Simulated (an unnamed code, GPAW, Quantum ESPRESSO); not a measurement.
## Bands by layer and vacuum level of the (110) face of bcc Li (6-atom slab)

How far below the vacuum do the levels of the (110) face of bcc Li (6-atom slab) lie, and where along the normal do they sit?

Program: unnamed code, Quantum ESPRESSO 7.5 and GPAW 26.7.0. Level of theory: DFT, PBEsol, plane-wave PAW, default files, scalar-relativistic, in the first sound run; inputs show where later runs differ. Results are calculated unless marked as measured.

## (1) Set-up

The structure is cubic, space group Im-3m (No. 229). Conventional cell: a = 3.509 Å, b = 3.509 Å, c = 3.509 Å, α = 90.00°, β = 90.00°, γ = 90.00°. Nearest to Li lie 8 Li at 3.04 Å.

## (2) The crystal that the slab is cut from

The crystal itself, as given and without relaxation, is the reference for what the surface changes.

Contents of input.yaml:

```yaml
crystal:
  lattice:
    - [-1.75465, 1.75465, 1.75465]
    - [1.75465, -1.75465, 1.75465]
    - [1.75465, 1.75465, -1.75465]
  atoms:
    - { symbol: Li, position: [0.0, 0.0, 0.0] }
kpoints:
  mp_grid: { grid: [16, 16, 16] }
scf:
  occupations: { method: fermi_dirac, width: 0.05 }
  n_extra_bands: 12
hamiltonian:
  xc: pbesol
  pseudopotentials: { kind: paw }
output:
  forces: true
  stress: true
  efg: { contact_densities: true }
  dos:
    projected: true
    de: 0.05
    e_range: [-30, 12]
    nscf_kmesh: { grid: [22, 22, 22] }
```

Run with:

```bash
$ dft run input.yaml --threads 4 --pin off --max-ram 12288MiB --backend cpu --events-out ev --progress --plain --runs-dir out
```

Numbers of over 12 decimals in the logs are rounded to 6 here.

Output:

```text
scf.n_extra_bands = 12 over 2 filled bands (N_el = 3.0): the run solves 14 bands
Engine: dft, x86_64-unknown-linux-gnu
Pseudopotentials: kind: paw
Pseudopotential: Li, paw, valence charge 3, recommended cutoff 420 eV (normal), Li.paw
Functional definition: PBEsol
  exchange = pbesol_x
  correlation = pbesol_c
Crystal: 1 atoms, lattice volume = 21.609 Å³
Basis set: ecut = 420 eV, 429 PW (Γ), exchange–correlation on 48×48×48 points (8 copies of the dense FFT grid, shifted against one another)
Bands: 14, of which v1, the nominal top of the filled ones, is band 2 counted from 1 (1 counted from 0)
Symmetry: 48 space group operations
Space group: Im-3m (ITA 229), of the structure as read, at distance tolerance 2.8e-5 Å
k-points: 145 of 4096
Non-local potential: Li, projectors of the file, l = 0: 3, l = 1: 2, l = 2: 1
PAW form: soft (Blöchl's): semilocal exchange-correlation on the pseudo side does not see the compensation charge
PAW one-centre angular grid: Li, 110 points (default); XC on 64 Gauss nodes
Initial density: superposition of atomic densities (neutral atoms: chi_scale 0, normalization atom), corrected by the library's trained network
Initial wavefunctions: pseudopotential atomic-orbital guess
Functional: x = pbesol(κ = 0.804, μ = 0.123457), c = pbesol(β = 0.046)
SCF iter   1: F=—  HF=-202.996991 eV  |F-HF|=—  |Δ(HF+E_count)|=         —  Δρ=1.40e-3  dr2=1.27e-4  ethr=1.77e-3  ⟨swp⟩=4.5  Hψ=9878  notcnv=0  defer=413
preconditioner: auto → none  [metal: Δε(μ)=0.036 eV  Ē_g=21.195 eV  σ=0.050 eV  W_gap=0.18  n_scr=0 (ndim 8)  ℏωp=8.0 eV  f_vac=0.000  D(μ)=0.55/eV (n_scr^D=0)]
SCF iter   2: F=—  HF=-202.996508 eV  |F-HF|=—  |Δ(HF+E_count)|=   4.83e-4  Δρ=5.38e-4  dr2=1.80e-5  ethr=4.23e-6  ⟨swp⟩=2.0  Hψ=3371  notcnv=0  defer=668
SCF iter   3: F=—  HF=-202.996425 eV  |F-HF|=—  |Δ(HF+E_count)|=   8.33e-5  Δρ=1.89e-5  dr2=4.56e-8  ethr=6.00e-7  ⟨swp⟩=2.0  Hψ=1391  notcnv=0  defer=668
iter 4 did not close the SCF: its close was put off for the readings that it lacked (scf_convergence_deferred on its scf_iter line)
SCF iter   4: F=-202.996425 eV  HF=-202.996425 eV  |F-HF|=7.15e-10  |Δ(HF+E_count)|=   4.23e-7  Δρ=1.63e-6  dr2=3.34e-10  ethr=1.52e-9  ⟨swp⟩=2.0  Hψ=1392  notcnv=0  defer=668
iter 5 did not close the SCF: its close was put off for the readings that it lacked (scf_convergence_deferred on its scf_iter line)
SCF iter   5: F=-202.996425 eV  HF=-202.996425 eV  |F-HF|=1.14e-13  |Δ(HF+E_count)|=  7.60e-10  Δρ=2.59e-8  dr2=4.34e-14  ethr=1.11e-11  ⟨swp⟩=2.4  Hψ=1398  notcnv=0  defer=668
SCF iter   6: F=-202.996425 eV  HF=-202.996425 eV  |F-HF|=8.53e-14  |Δ(HF+E_count)|=  2.84e-14  Δρ=7.65e-10  dr2=4.53e-17  ethr=1.00e-12  ⟨swp⟩=5.2  Hψ=8740  notcnv=0
SCF 1 converged in 6 iterations: F = -202.996425 eV  dr2 = 4.53e-17
  greatest PAW one-centre occupation: 0.999 electrons in one spin orbital (limit 2), on the Li atom at site 0 (counted from 0), in its partial waves of l = 0
NSCF: frozen V_eff on 328 k-points
SCF converged after 6 iterations
Free energy (F): -202.996425 eV
Harris-Foulkes:  -202.996425 eV  (|F-HF|=8.53e-14)
Internal energy: -202.992116 eV  (E = F + TS)
E sigma→0 (E₀):  -202.994270 eV
Entropy (-TS):   -0.004309 eV (-4.309 meV/atom)
Fermi energy:    0.816696 eV
--- Per-component energies (eV) ---
  E_band       = -90.946376
  E_kinetic    = 20.952148
  E_local      = -133.908361  (includes V_loc(G=0)·N_el)
  E_nonlocal   = -33.222638
  E_hartree    = 39.754239
  E_xc         = -9.785655
  E_vxc        = -12.665770  (∫ρ·V_xc dr)
  E_paw        = -19.584264  (= ΣΔE_a)
  E_vpaw       = -11.610244  (= ΣTr[D̂ρ^β])
  E_aug_tail   = 0.000010  (compensation charges beyond the density's cutoff)
  E_ewald      = -67.197595
  E_smearing   = -0.004309  (= −TS)
  E_closure    = 0.000000  (closes the sum)
  Σ components = -202.996425   (vs F -202.996425, Δ=0.00e0)
--- Forces (eV/Å), atoms counted from 1 ---
  atom   1  Li     0.00000000     0.00000000     0.00000000
  max |Σ_I F_I| component: 1.64e-32 eV/Å
--- Stress (GPa, compression-positive) ---
       -0.798606      -0.000000      -0.000000
        0.000000      -0.798606      -0.000000
        0.000000      -0.000000      -0.798606
  P = ⅓ Tr σ = -0.7986 GPa (-7.986 kbar)
--- PAW observables at the nuclei: V_zz in 10²¹ V/m², potentials from the cell's mean, atoms counted from 1 ---
  atom   1  Li V_zz =    -0.000000   η = 0.0000   by run symmetry: forbidden
            electrostatic potential = -160.576647 V   contact ρ = 93.249284 e/Å³
--- Band table (eV; the first three rows and the last of 145) ---
  k-point 0: bands = [-45.2243, -2.6561, 14.8472, 14.8472, 14.8472, 19.3810, ... 8 higher]
  k-point 1: bands = [-45.2237, -2.5838, 14.3582, 14.4831, 14.7227, 18.2998, ... 8 higher]
  k-point 2: bands = [-45.2219, -2.3670, 12.9429, 13.7092, 14.3698, 17.2906, ... 8 higher]
  k-point 144: bands = [-45.1976, 6.1318, 6.1318, 6.1318, 8.3111, 8.3111, ... 8 higher]
```

The job ended after 2.6 s (4 threads of AMD EPYC 7R43, shared host; peak memory 0.34 GiB; 5.5 s of CPU time).

Reading the cycles: dr2 is the Hartree energy of the density residual (eV), the measure of convergence; HF is the Harris–Foulkes estimate of the energy, which meets the free energy F at convergence.

This step gave:

* free energy: -202.9964 eV
* energy at zero smearing: -202.9943 eV
* smearing term TS: 0.004309 eV
* Fermi energy: 0.8167 eV
* symmetry operations: 48
* pressure: -0.7986 GPa
* zero of energy: Fermi level
* share of occupied states in no projected shell: 0.0882 of the occupied states in the window
* DOS at the Fermi level: 0.485 states/eV/cell

The DOS has structure finer than the step of the table below, so its rows give means over 0.5 eV, whole bins alone (the curve runs from -4.97 to 11.9 eV). Peaks (eV: height): total 0.33: 0.603, 3.23: 0.893, 5.92: 0.707, 11.32: 1.22; Li 2s -0.38: 0.346, 3.23: 0.443, 5.92: 0.215, 8.22: 0.0814; Li 2p* 0.42: 0.323, 11.32: 1.18.

* holds the states left over by the projection beside any projected weight of its own. DOS against E, zero at the Fermi level; means over each step; values in states/eV/cell:

| E (eV) | total | Li 2s | Li 2p* |
| --- | --- | --- | --- |
| -4.0 | 0 | 0 | 0 |
| -3.5 | 0.0327 | 0.0327 | 3.8e-5 |
| -3.0 | 0.151 | 0.150 | 5.5e-4 |
| -2.5 | 0.219 | 0.217 | 0.00211 |
| -2.0 | 0.270 | 0.265 | 0.00565 |
| -1.5 | 0.316 | 0.302 | 0.0132 |
| -1.0 | 0.359 | 0.330 | 0.0291 |
| -0.5 | 0.409 | 0.344 | 0.0647 |
| 0.0 | 0.498 | 0.330 | 0.168 |
| 0.5 | 0.563 | 0.248 | 0.315 |
| 1.0 | 0.445 | 0.148 | 0.297 |
| 1.5 | 0.327 | 0.0759 | 0.251 |
| 2.0 | 0.202 | 0.0341 | 0.168 |
| 2.5 | 0.118 | 0.0163 | 0.102 |
| 3.0 | 0.413 | 0.157 | 0.255 |
| 3.5 | 0.681 | 0.259 | 0.422 |
| 4.0 | 0.528 | 0.117 | 0.411 |
| 4.5 | 0.454 | 0.0600 | 0.394 |
| 5.0 | 0.410 | 0.0340 | 0.376 |
| 5.5 | 0.488 | 0.0643 | 0.423 |
| 6.0 | 0.680 | 0.180 | 0.500 |
| 6.5 | 0.641 | 0.107 | 0.534 |
| 7.0 | 0.586 | 0.0583 | 0.528 |
| 7.5 | 0.539 | 0.0324 | 0.507 |
| 8.0 | 0.564 | 0.0552 | 0.509 |
| 8.5 | 0.631 | 0.0686 | 0.563 |
| 9.0 | 0.658 | 0.0441 | 0.614 |
| 9.5 | 0.682 | 0.0269 | 0.655 |
| 10.0 | 0.673 | 0.0171 | 0.656 |
| 10.5 | 0.644 | 0.0148 | 0.630 |
| 11.0 | 0.781 | 0.0208 | 0.760 |
| 11.5 | 1.03 | 0.0281 | 1.00 |

This run's widths, added to any smearing of the DOS itself: Gaussian 0.3 eV, Lorentzian 0.1 eV plus 0.05 an eV of depth. Intensity against binding energy, zero at the Fermi level; values in % of the maximum within 13 eV:

| binding energy (eV) | 21.2 eV | 60 eV | 1486.7 eV = 8047.8 eV |
| --- | --- | --- | --- |
| -1.43 | 1.07 | 1.07 | 1.08 |
| -1.23 | 1.30 | 1.30 | 1.30 |
| -1.02 | 1.62 | 1.62 | 1.62 |
| -0.72 | 2.46 | 2.46 | 2.46 |
| -0.53 | 3.68 | 3.67 | 3.66 |
| -0.33 | 7.62 | 7.55 | 7.52 |
| -0.12 | 27.3 | 26.9 | 26.7 |
| -0.03 | 48.0 | 47.3 | 47.0 |
| 0.07 | 70.5 | 69.6 | 69.2 |
| 0.38 | 99.1 | 98.8 | 98.6 |
| 0.57 | 99.8 | 99.9 | 100.0 |
| 0.78 | 98.2 | 98.7 | 98.9 |
| 0.97 | 95.7 | 96.5 | 96.8 |
| 1.18 | 92.5 | 93.4 | 93.8 |
| 1.48 | 86.8 | 87.9 | 88.4 |
| 1.68 | 82.5 | 83.7 | 84.1 |
| 1.88 | 77.8 | 79.0 | 79.4 |
| 2.08 | 72.7 | 73.8 | 74.2 |
| 2.38 | 64.1 | 65.1 | 65.5 |
| 2.58 | 57.7 | 58.6 | 59.0 |
| 2.77 | 50.4 | 51.2 | 51.5 |
| 2.98 | 41.9 | 42.6 | 42.9 |
| 3.17 | 31.8 | 32.3 | 32.5 |
| 3.48 | 14.2 | 14.4 | 14.5 |
| 3.67 | 6.60 | 6.70 | 6.74 |
| 3.88 | 3.61 | 3.67 | 3.69 |
| 4.08 | 2.43 | 2.46 | 2.48 |
| 4.28 | 1.80 | 1.83 | 1.84 |
| 4.58 | 1.28 | 1.29 | 1.30 |
| 4.78 | 1.05 | 1.07 | 1.08 |
| 4.97 | 0.890 | 0.903 | 0.907 |

The spectra weight each projected shell by its atomic cross section (Dirac–Hartree–Slater) and angular factor, for linear light with the analyser at 10° from the polarisation. Broadening, on top of any smearing of the DOS itself: a Gaussian of 0.3 eV and a Lorentzian of 0.1 eV plus 0.05 times the binding energy (full widths), Fermi edge at 300 K. Curves are cut 10 eV under the photon energy, above any shell that the free atom's threshold puts out of reach, or at the lower edge of the window: 5 eV at 21.2 eV, 5 eV at 60 eV, 5 eV at 1486.7 eV and 5 eV at 8047.8 eV. Dipole terms alone, which is rough above 3 keV; no background, satellites or final-state effects.

How the area divides among the shells (%):

| shell | 21.2 eV | 60 eV | 1486.7 eV | 8047.8 eV |
| --- | --- | --- | --- | --- |
| Li 2s | 98.7 | 99.6 | 100.0 | 100.0 |

Cross sections used, in Mb an electron:

| shell | 21.2 eV | 60 eV | 1486.7 eV | 8047.8 eV |
| --- | --- | --- | --- | --- |
| Li 2s | 0.47 | 0.060 | 1.1e-5 | 4.6e-8 |

At the Fermi level the DOS is 0.48 states/eV a cell.

## (3) Relaxation

System of this step: Li. The cell holds 6 atoms: 6 Li. Cell: a = 3.039 Å, b = 4.963 Å, c = 26.407 Å, α = 90.0°, β = 90.0°, γ = 144.7°. It derives from Li. How the cell was made: stoichiometric; both faces alike. Regions: L1, 1 atom (1 Li); L2, 1 atom (1 Li); L3, 1 atom (1 Li); mid, 1 atom (1 Li); rest, 2 atoms (2 Li). Vacuum lies along c.

Levels and vacuum steps follow bond lengths, so the atoms are relaxed first. 2 atoms are held to stand for the bulk.

Contents of input.yaml:

```yaml
crystal:
  lattice:
    - [3.0391429495, 0.0, 0.0]
    - [-4.0521905993, 2.8653314514, 0.0]
    - [0.0, 0.0, 26.4072491361]
  atoms:
    - { symbol: Li, position: [1.0, 1.0, 0.734921272] }
    - { symbol: Li, position: [1.0, 0.5, 0.640952763] }
    - { symbol: Li, position: [1.0, 1.0, 0.546984254] }
    - { symbol: Li, position: [1.0, 0.5, 0.453015746] }
    - { symbol: Li, position: [1.0, 1.0, 0.359047237] }
    - { symbol: Li, position: [1.0, 0.5, 0.265078728] }
kpoints:
  mp_grid: { grid: [16, 16, 1] }
scf:
  occupations: { method: fermi_dirac, width: 0.05 }
  n_extra_bands: 8
hamiltonian:
  xc: pbesol
  pseudopotentials: { kind: paw }
output:
  forces: true
  write_potential: true
  volumetric_format: []
relax:
  f_tol: 0.03
  max_steps: 45
  constraints: [{ sites: [2, 3] }]
```

Output:

```text
[...]
Crystal: 6 atoms, lattice volume = 229.958 Å³
Basis set: ecut = 420 eV, 4469 PW (Γ), exchange–correlation on 48×72×360 points (8 copies of the dense FFT grid, shifted against one another)
Bands: 17, of which v1, the nominal top of the filled ones, is band 9 counted from 1 (8 counted from 0)
Symmetry: 8 space group operations
[...]
k-points: 73 of 256
[...]
SCF iter   1: F=—  HF=-1217.431289 eV  |F-HF|=—  |Δ(HF+E_count)|=         —  Δρ=1.27e-3  dr2=3.51e-2  ethr=1.77e-3  ⟨swp⟩=6.7  Hψ=7374  notcnv=0  defer=26
[...]
SCF iter   6: F=-1217.426519 eV  HF=-1217.426519 eV  |F-HF|=6.88e-9  |Δ(HF+E_count)|=   2.38e-8  Δρ=1.02e-6  dr2=1.10e-8  ethr=9.78e-10  ⟨swp⟩=5.8  Hψ=5396  notcnv=0
SCF 1 converged in 6 iterations: F = -1217.426519 eV  dr2 = 1.10e-8
[...]
relax step   1: F+E_penalty+E_count = -1217.42651854 eV  Δ(F+E_penalty+E_count) = +0.000e0 eV  max|allowed force component| = 1.144e-1 eV/Å  Δτ_max = 0.0000 Å  (6 SCF iters, dr2 threshold 2.25e-5 eV, accepted)
[...]
iter 1 solved again at ethr=1.61e-3 eV; its pass at ethr=3.10e-3 eV (dr2=2.89e-1 eV) is discarded
[...]
SCF iter   7: F=-1217.451541 eV  HF=-1217.451541 eV  |F-HF|=3.36e-9  |Δ(HF+E_count)|=   3.64e-9  Δρ=6.90e-7  dr2=6.10e-9  ethr=5.56e-10  ⟨swp⟩=6.8  Hψ=4794  notcnv=0
SCF 2 converged in 7 iterations: F = -1217.451541 eV  dr2 = 6.10e-9
[...]
relax step   2: F+E_penalty+E_count = -1217.45154095 eV  Δ(F+E_penalty+E_count) = -2.502e-2 eV  max|allowed force component| = 2.686e-2 eV/Å  Δτ_max = 0.1929 Å  (7 SCF iters, accepted)
[...]
SCF iter   6: F=-1217.453824 eV  HF=-1217.453824 eV  |F-HF|=3.87e-8  |Δ(HF+E_count)|=   2.46e-7  Δρ=1.87e-6  dr2=5.61e-8  ethr=5.56e-10  ⟨swp⟩=6.3  Hψ=5595  notcnv=0
SCF 3 converged in 6 iterations: F = -1217.453824 eV  dr2 = 5.61e-8
[...]
relax step   3: F+E_penalty+E_count = -1217.45382389 eV  Δ(F+E_penalty+E_count) = -2.283e-3 eV  max|allowed force component| = 5.384e-3 eV/Å  Δτ_max = 0.0997 Å  (6 SCF iters, accepted)
NSCF: frozen V_eff on 73 k-points
the band table was solved once a step of the walk had ended and its energy, with any forces and stress, was formed, with the checks that follow a solve (9898 applications of the Hamiltonian). They found nothing against the state; the energy, forces and stress were not computed again (output.eigenvalues in the input reference)
WARN: The output density's exchange-correlation potential varies sharply where the density is thin. Do not read a vacuum level from v_tot or v_xc, or from such a field of the output density. On a cell that repeats whose density bears no net charge and no dipole along the vacuum's axis use v_es (v_loc + v_h of the components); under efield.dipole_correction with no amplitude use v_es + v_field, which holds any externa [...]
SCF converged after 6 iterations
Free energy (F): -1217.453824 eV
[...]
Internal energy: -1217.430523 eV  (E = F + TS)
E sigma→0 (E₀):  -1217.442174 eV
Entropy (-TS):   -0.023300 eV (-3.883 meV/atom)
Fermi energy:    -0.838751 eV
[...]
--- Forces (eV/Å), atoms counted from 1 ---
  atom   1  Li     0.00000000     0.00000000     0.00171305
  atom   2  Li     0.00000000    -0.00000000     0.00538398
  atom   3  Li    -0.00000000     0.00000000    -0.04995456
  atom   4  Li     0.00000000    -0.00000000     0.04995456
  atom   5  Li    -0.00000000     0.00000000    -0.00538398
  atom   6  Li    -0.00000000    -0.00000000    -0.00171305
  max |Σ_I F_I| component: 7.59e-18 eV/Å
--- Band table (eV; the first three rows and the last of 73) ---
  k-point 0: bands = [... 5 lower, -46.7541, -4.2613, -3.9924, -3.4361, -2.6667, -1.7564, -0.8464, -0.3853, ... 4 higher]
  k-point 1: bands = [... 5 lower, -46.7538, -4.2078, -3.9392, -3.3823, -2.6120, -1.6985, -0.7825, -0.3149, ... 4 higher]
  k-point 2: bands = [... 5 lower, -46.7530, -4.0471, -3.7795, -3.2212, -2.4490, -1.5263, -0.5925, -0.1037, ... 4 higher]
  k-point 72: bands = [... 5 lower, -46.7409, -0.5732, -0.2772, 0.4381, 1.3861, 2.2411, 2.3905, 2.6631, ... 4 higher]
--- Relaxed structure (3 steps of the walk, 3 accepted, 0 SCFs on fresh bases) ---
  F+E_penalty+E_count = -1217.45382389 eV   max|allowed force component| = 5.384e-3 eV/Å
  atoms:
    - { symbol: Li, position: [1.000000, 1.0, 0.723839] }
    - { symbol: Li, position: [1.000000, 0.500000, 0.637044] }
    - { symbol: Li, position: [1.000000, 1.0, 0.546984] }
    - { symbol: Li, position: [1.000000, 0.500000, 0.453016] }
    - { symbol: Li, position: [1.000000, 1.0, 0.362956] }
    - { symbol: Li, position: [1.000000, 0.500000, 0.276161] }
```

It took 8.4 s on 4 threads; peak memory 0.71 GiB; 32 s of CPU time.

Step by step:

| step | energy less that of the first step (eV) | largest force component (eV/Å) |
| --- | --- | --- |
| 1 | 0.0000 | 0.1144 |
| 2 | -0.0250 | 0.0269 |
| 3 | -0.0273 | 0.0054 |

Forces are held to the 8 operations that the run works with; a distortion that breaks them can't arise in this run.

The atoms that moved most (Å):

| atom | dx | dy | dz | length |
| --- | --- | --- | --- | --- |
| Li1 | 0.000 | 0.000 | -0.293 | 0.293 |
| Li6 | 0.000 | 0.000 | 0.293 | 0.293 |
| Li2 | 0.000 | 0.000 | -0.103 | 0.103 |
| Li5 | 0.000 | 0.000 | 0.103 | 0.103 |

Numbers from this step:

- free energy: -1217.4538 eV
- energy at zero smearing: -1217.4422 eV
- smearing term TS: 0.02330 eV
- Fermi energy: -0.8388 eV
- symmetry operations: 8
- work function, upper face: 3.172 eV
- work function, lower face: 3.172 eV

The relaxation ends 4.6 meV an atom lower, with a largest force component of 0.0054 eV/Å on the free atoms.

(Part 1 of 6 ends here.)

[Logs are printed without paths, hosts, clocks, repeated set-up lines and the standing remarks that a program may print on its own settings, such as how far it seeks lower states.]

[Hosts, paths, dates, database ids (printed as entryN), source tags and the programs' standing remarks are cut or masked in the printed files.]

[Maps of the electrostatic potential energy from the unnamed code leave out the sawtooth potential of an applied field or a dipole correction, so their vacuum need not be flat; work functions include it.]
